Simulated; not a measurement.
### MgZn7O8 (P3m1): relaxation for a chemical potential

Symmetry: P3m1, No. 156, trigonal system. Conventional cell: a = 6.479 Å, b = 6.479 Å, c = 5.199 Å, α = 90.00°, β = 90.00°, γ = 120.00°. Nearest to Mg lie 4 O at 1.96 to 1.97 Å. Zn has 4 O at 1.97 to 1.98 Å nearest. Nearest to Zn lie 4 O at 1.97 to 1.98 Å. O has 1 Mg at 1.97 Å and 3 Zn at 1.97 Å nearest. Nearest to O lie 4 Zn at 1.98 Å. Farther neighbours and most contacts between anions are not listed.

```yaml
method: plane-wave PAW DFT, r2SCAN; relaxation of a reference phase for chemical potentials; PAW set soft_1
program: unnamed code
settings: cutoff 500 eV, 5×5×5 k-mesh, smearing width 0.01 eV, PAW set soft 1
cost: 1 run, 65 s in all on 4 threads of Arm Neoverse V1, shared host (the runs of this entry)
formation_energy_from_mg_hcp_zn_hcp_and_o_o2_molecule: -1.787 eV/atom
volume_per_atom_start_and_end: 11.86 and 11.81 Å³
cell_vectors_at_the_end_lengths: 6.479, 6.479, 5.199 Å
```

The cell shrank by 0.4 % in volume. The energy per atom is on the program's own zero and has a meaning only in differences between runs alike.

[Logs are printed without paths, hosts, clocks, repeated set-up lines and the standing remarks that a program may print on its own settings, such as how far it seeks lower states.]

[Hosts, paths, dates, database ids (printed as entryN), source tags and the programs' standing remarks are cut or masked in the printed files.]
